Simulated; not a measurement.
# Relaxing CsCl-type MgTl, displaced supercell (54 atoms)

How does CsCl-type MgTl, displaced supercell (54 atoms) relax, and what do bonds and levels look like afterwards?

Main program and level: unnamed code; Kohn-Sham DFT, PBE, PAW (set soft_2), plane waves.

The database entry behind the starting cell differs from later determinations by our own check (0.1 to 0.3 % short, probably kX units), so it need not match the best structure at ambient conditions.

**1. The starting structure**

The cell holds 54 atoms: 27 Mg and 27 Tl. Its edges and angles: a = 10.884 Å, b = 10.884 Å, c = 10.884 Å, α = 90.0°, β = 90.0°, γ = 90.0°. It derives from MgTl (CsCl-type), repeated 3×3×3. CsCl-type MgTl (a = 3.628 Å), 3 x 3 x 3 conventional cells; every coordinate displaced by a Gaussian of 0.05 Å.

Before any run, some limits are plain. The electron count is odd and the run has no spin polarisation. Spin–orbit coupling is left out, which matters for the levels of the heavy elements.

**2. Single point at the start**

The forces at the start show how far the geometry lies from a minimum of this functional.

The input, input.yaml:

```yaml
crystal:
  lattice:
    - [10.884, 0.0, 0.0]
    - [0.0, 10.884, 0.0]
    - [0.0, 0.0, 10.884]
  atoms:
    - { symbol: Mg, position: [0.99818, 0.00122, 0.99788] }
    - { symbol: Tl, position: [0.1649, 0.16533, 0.1684] }
    - { symbol: Mg, position: [0.9981, 0.00076, 0.33646] }
    - { symbol: Tl, position: [0.16869, 0.1714, 0.49708] }
    [... 44 atom lines left out ...]
    - { symbol: Mg, position: [0.66315, 0.66088, 0.0006] }
    - { symbol: Tl, position: [0.82655, 0.83845, 0.1658] }
    - { symbol: Mg, position: [0.67012, 0.6635, 0.32509] }
    - { symbol: Tl, position: [0.83501, 0.83361, 0.49788] }
    - { symbol: Mg, position: [0.66805, 0.66802, 0.66708] }
    - { symbol: Tl, position: [0.83153, 0.83286, 0.83261] }
kpoints:
  mp_grid: { grid: [2, 2, 2] }
hamiltonian:
  xc: pbe
scf:
  occupations: { method: methfessel_paxton, width: 0.15 }
output:
  forces: true
```

Run with:

```sh
$ dft run input.yaml --threads 4 --pin off --max-ram 8192MiB --backend cpu --events-out ev --progress --plain --runs-dir out
```

The job ended after 2 min (4 threads of Arm Neoverse N1, shared host; peak memory 6.4 GiB).

The program notes that it cut back its work space to fit the memory limit.

The run gave:

| Quantity | Value |
| --- | --- |
| free energy | -360936.2755 eV |
| free energy per atom | -6684.0051 eV/atom |
| SCF cycles | 7 |
| r.m.s. force component | 0.1452 eV/Å |
| longest force | 0.5851 eV/Å |
| Fermi energy | 9.339 eV |

The r.m.s. force component of 0.15 eV/Å sets the starting point.

Length of the force by element:

```
element  coordination  atoms  mean length of the force (eV/Å)  spread   least   most
     Mg           all     27                            0.183  0.0839  0.0327  0.391
     Tl           all     27                            0.254   0.145  0.0695  0.585
```

**3. Relaxation**

With the cell held, the atoms are moved downhill towards a nearby minimum.

Edit input.yaml of step 2 so:

```diff
@@ -15 +15,4 @@
   forces: true
+relax:
+  f_tol: 0.05
+  max_steps: 41
```

Wall time 5.7 min (4 threads); peak memory 5.5 GiB.

The steps of the relaxation:

```csv
step,energy less that of the first step (eV),largest force component (eV/Å)
1,0.0000,0.5789
2,-0.4007,0.0753
3,-0.4321,0.0038
```

The atoms that moved most (Å):

| atom | dx | dy | dz | length |
| --- | --- | --- | --- | --- |
| Tl36 | 0.070 | 0.023 | 0.137 | 0.155 |
| Tl24 | -0.018 | -0.007 | -0.146 | 0.147 |
| Mg47 | 0.060 | 0.085 | 0.078 | 0.129 |
| Tl30 | 0.084 | 0.071 | 0.056 | 0.123 |
| Tl20 | -0.004 | -0.057 | 0.098 | 0.114 |
| Tl8 | 0.097 | -0.030 | 0.035 | 0.107 |
| Tl10 | 0.093 | -0.008 | 0.039 | 0.102 |
| Mg15 | -0.011 | 0.076 | -0.063 | 0.100 |

The relaxation changed the energy by -8.00 meV/atom, and atoms moved by 0.075 Å r.m.s., 0.15 Å at most.

**4. Local order after relaxation**

Bonds before and after, by the cutoffs listed below:

```
 pair  bonds before  bonds after  mean before (Å)  mean after (Å)  spread before (Å)  spread after (Å)
Mg-Mg            81           81            3.629           3.628              0.056             0.004
Mg-Tl           216          216            3.143           3.142              0.064             0.002
Tl-Tl            81           81            3.629           3.628              0.065             0.003
```

Density 7.95 g/cm³, 23.88 Å³ an atom.

g(r), total and by pair (bins of 0.1 Å):

| r (Å) | total | Mg-Mg | Mg-Tl | Tl-Tl |
| --- | --- | --- | --- | --- |
| 3.05 | 0.00 | 0.00 | 0.00 | 0.00 |
| 3.15 | 15.60 | 0.00 | 31.10 | 0.00 |
| 3.25 | 0.00 | 0.00 | 0.00 | 0.00 |
| 3.35 | 0.00 | 0.00 | 0.00 | 0.00 |
| 3.45 | 0.00 | 0.00 | 0.00 | 0.00 |
| 3.55 | 0.00 | 0.00 | 0.00 | 0.00 |
| 3.65 | 8.68 | 17.40 | 0.00 | 17.40 |
| 3.75 | 0.00 | 0.00 | 0.00 | 0.00 |
| 3.85 | 0.00 | 0.00 | 0.00 | 0.00 |
| 3.95 | 0.00 | 0.00 | 0.00 | 0.00 |
| 4.05 | 0.00 | 0.00 | 0.00 | 0.00 |
| 4.15 | 0.00 | 0.00 | 0.00 | 0.00 |
| 4.25 | 0.00 | 0.00 | 0.00 | 0.00 |
| 4.35 | 0.00 | 0.00 | 0.00 | 0.00 |
| 4.45 | 0.00 | 0.00 | 0.00 | 0.00 |
| 4.55 | 0.00 | 0.00 | 0.00 | 0.00 |
| 4.65 | 0.00 | 0.00 | 0.00 | 0.00 |
| 4.75 | 0.00 | 0.00 | 0.00 | 0.00 |
| 4.85 | 0.00 | 0.00 | 0.00 | 0.00 |
| 4.95 | 0.00 | 0.00 | 0.00 | 0.00 |
| 5.05 | 0.00 | 0.00 | 0.00 | 0.00 |
| 5.15 | 8.68 | 17.40 | 0.00 | 17.40 |
| 5.25 | 0.00 | 0.00 | 0.00 | 0.00 |
| 5.35 | 0.00 | 0.00 | 0.00 | 0.00 |
| 5.45 | 0.00 | 0.00 | 0.00 | 0.00 |
| 5.55 | 0.00 | 0.00 | 0.00 | 0.00 |
| 5.65 | 0.00 | 0.00 | 0.00 | 0.00 |
| 5.75 | 0.00 | 0.00 | 0.00 | 0.00 |
| 5.85 | 0.00 | 0.00 | 0.00 | 0.00 |
| 5.95 | 0.00 | 0.00 | 0.00 | 0.00 |
| 6.05 | 12.60 | 0.00 | 25.10 | 0.00 |
| 6.15 | 0.00 | 0.00 | 0.00 | 0.00 |
| 6.25 | 3.86 | 7.72 | 0.00 | 7.72 |
| 6.35 | 0.00 | 0.00 | 0.00 | 0.00 |
| 6.45 | 0.00 | 0.00 | 0.00 | 0.00 |
| 6.55 | 0.00 | 0.00 | 0.00 | 0.00 |
| 6.65 | 0.00 | 0.00 | 0.00 | 0.00 |
| 6.75 | 0.00 | 0.00 | 0.00 | 0.00 |
| 6.85 | 0.00 | 0.00 | 0.00 | 0.00 |
| 6.95 | 0.00 | 0.00 | 0.00 | 0.00 |
| 7.05 | 0.00 | 0.00 | 0.00 | 0.00 |
| 7.15 | 0.00 | 0.00 | 0.00 | 0.00 |
| 7.25 | 2.16 | 4.31 | 0.00 | 4.31 |
| 7.35 | 0.00 | 0.00 | 0.00 | 0.00 |

Neighbours by pair of elements; one cutoff, the widest of the pairs' first minima of g(r), serves all pairs of this metal (cutoffs were set anew for this text, so counts can differ from the run's own analysis):

```csv
pair A-B,cutoff (Å),bonds,mean length (Å),spread (Å),shortest (Å),B about A,A about B
Mg-Mg,4.06,81,3.63,0.004,3.62,6,6
Mg-Tl,4.06,216,3.14,0.002,3.14,8,8
Tl-Tl,4.06,81,3.63,0.003,3.62,6,6
```

How many atoms have how many bonded neighbours:

```csv
element,mean,14
Mg,14,27
Tl,14,27
```

First main peaks of g(r), for some of the pairs, lie near 3.62 Å (Mg-Mg), 3.12 Å (Mg-Tl) and 3.62 Å (Tl-Tl). By these cutoffs all Mg atoms have 14 and all Tl atoms have 14 bonded neighbours.

**5. Single point at the relaxed geometry**

The electronic structure is read at the final geometry, in a run of its own.

The input, input.yaml:

```yaml
crystal:
  lattice:
    - [10.884, 0.0, 0.0]
    - [0.0, 10.884, 0.0]
    - [0.0, 0.0, 10.884]
  atoms:
    - { symbol: Mg, position: [0.99946, 0.00031, 0.99947] }
    - { symbol: Tl, position: [0.16596, 0.16697, 0.16633] }
    - { symbol: Mg, position: [0.99935, 0.00024, 0.33315] }
    - { symbol: Tl, position: [0.16614, 0.16699, 0.49953] }
    [... 44 atom lines left out ...]
    - { symbol: Mg, position: [0.66583, 0.6666, 0.99955] }
    - { symbol: Tl, position: [0.83292, 0.8334, 0.16613] }
    - { symbol: Mg, position: [0.66632, 0.66637, 0.33225] }
    - { symbol: Tl, position: [0.83268, 0.83332, 0.49936] }
    - { symbol: Mg, position: [0.66597, 0.66696, 0.66637] }
    - { symbol: Tl, position: [0.83261, 0.83352, 0.83303] }
kpoints:
  mp_grid: { grid: [2, 2, 2] }
hamiltonian:
  xc: pbe
scf:
  occupations: { method: methfessel_paxton, width: 0.15 }
output:
  forces: true
  stress: true
  populations: true
  dos:
    method: { smearing: { sigma: 0.08 } }
    de: 0.1
    projected: { site_lists: { Mg: [Mg], Tl: [Tl] } }
  eigenvalues: true
  write_density: true
  write_potential: true
  volumetric_format: npy
  elf: true
```

Elapsed: 4.4 min, on 4 threads; peak memory 5.4 GiB; 17 min of CPU time.

The run gave:

| Quantity | Value |
| --- | --- |
| free energy | -360936.7076 eV |
| free energy per atom | -6684.0131 eV/atom |
| SCF cycles | 7 |
| pressure | 2.334 GPa |
| r.m.s. force component | 0.00154 eV/Å |
| longest force | 0.00542 eV/Å |
| Fermi energy | 9.341 eV |
| levels partly filled by over 2 per cent | 14 |
| spilling of the projection | 0.00536 |

States in the cell by windows of 0.5 eV, zero at the Fermi level; the larger projections on atomic orbitals stand beside the total:

```
from (eV)  to (eV)  total  Tl p  Tl s  Mg s
      -10     -9.5    0.2   0.0   0.1   0.1
     -9.5       -9    1.6   0.2   0.9   0.6
       -9     -8.5    4.7   0.9   2.4   1.3
     -8.5       -8    2.6   0.5   1.6   0.5
       -8     -7.5   11.0   2.8   6.5   1.5
     -7.5       -7    5.0   0.9   3.8   0.2
       -7     -6.5   10.8   2.8   7.4   0.4
     -6.5       -6    3.2   0.6   2.6   0.0
       -6     -5.5    7.8   1.9   5.7   0.1
     -5.5       -5    4.8   0.7   4.1   0.0
       -5     -4.5    1.9   1.1   0.3   0.4
     -4.5       -4    6.6   3.9   1.3   1.3
       -4     -3.5    0.8   0.5   0.2   0.1
     -3.5       -3    9.6   7.2   0.5   1.6
       -3     -2.5   10.9   7.0   2.1   1.4
     -2.5       -2   10.8   7.9   1.1   1.3
       -2     -1.5   10.4   6.0   2.1   2.0
     -1.5       -1    9.7   9.0   0.1   0.0
       -1     -0.5   10.0   7.1   1.8   0.6
     -0.5        0   12.2   7.1   2.4   1.7
        0      0.5    7.6   4.7   0.7   1.3
      0.5        1    9.2   6.9   0.1   1.3
        1      1.5   17.4   9.0   1.9   4.6
      1.5        2   13.2   7.5   0.4   2.8
        2      2.5   13.0   6.6   0.8   2.6
      2.5        3   13.5   7.1   0.1   1.7
```

The curve was stored every 0.100 eV, coarse against its broadening of 0.08 eV, so these counts are rough.

Between -26 and -10 eV lie 270 more states.

The stored curve holds about 405 of the 621 electrons; the rest, give or take the few that broadening carries across the Fermi level, lie in deeper levels below its range.

The levels nearest the highest filled one (over half full), pooled over k-points and spins:

| level less the highest filled one (eV) | occupation |
| --- | --- |
| -0.0016 | 1.83 |
| -0.0013 | 1.83 |
| -0.001 | 1.83 |
| -6.0e-4 | 1.83 |
| -4.0e-4 | 1.83 |
| 0 | 1.82 |
| 0.136 | 0.48 |
| 0.136 | 0.479 |
| 0.136 | 0.479 |
| 0.137 | 0.477 |
| 0.137 | 0.477 |
| 0.137 | 0.476 |

Within 0.4 eV of the Fermi level the largest share is Tl p (62 % of the projected weight).

**6. Outcome**

```
energy change in the relaxation : -8.002 meV/atom
r.m.s. displacement             : 0.075 Å
largest displacement            : 0.155 Å
free energy per atom            : -6684.0131 eV/atom
density                         : 7.952 g/cm³
pressure                        : 2.334 GPa
r.m.s. force component          : 0.00154 eV/Å
wall time of the 3 DFT runs     : 12 min
```

What this shows: Relaxation lowers the energy by 8.00 meV/atom and moves atoms by 0.075 Å r.m.s.; the r.m.s. force component goes from 0.15 to 0.0015 eV/Å. By the final cutoffs no bond was broken or made. The r.m.s. move is of the size of the random displacements put into the start (0.087 Å r.m.s. in three dimensions). First to last step the energy falls by 0.432 eV; the largest move, 0.16 Å, is that of Tl36. The Tl-Tl bonds go from 3.629 Å (spread 0.065) to 3.628 Å (spread 0.003). Counting bonds as in the table, all Mg atoms have 14 and all Tl atoms have 14 bonded neighbours. 14 levels are partly filled, by over 2 % (on the run's k-points), as in a metal.

What to keep in mind: The pressure of 2.3 GPa means that a free cell would grow at this level.

[Logs are printed without paths, hosts, clocks, repeated set-up lines and the standing remarks that a program may print on its own settings, such as how far it seeks lower states.]

[Hosts, paths, dates, database ids (printed as entryN), source tags and the programs' standing remarks are cut or masked in the printed files.]
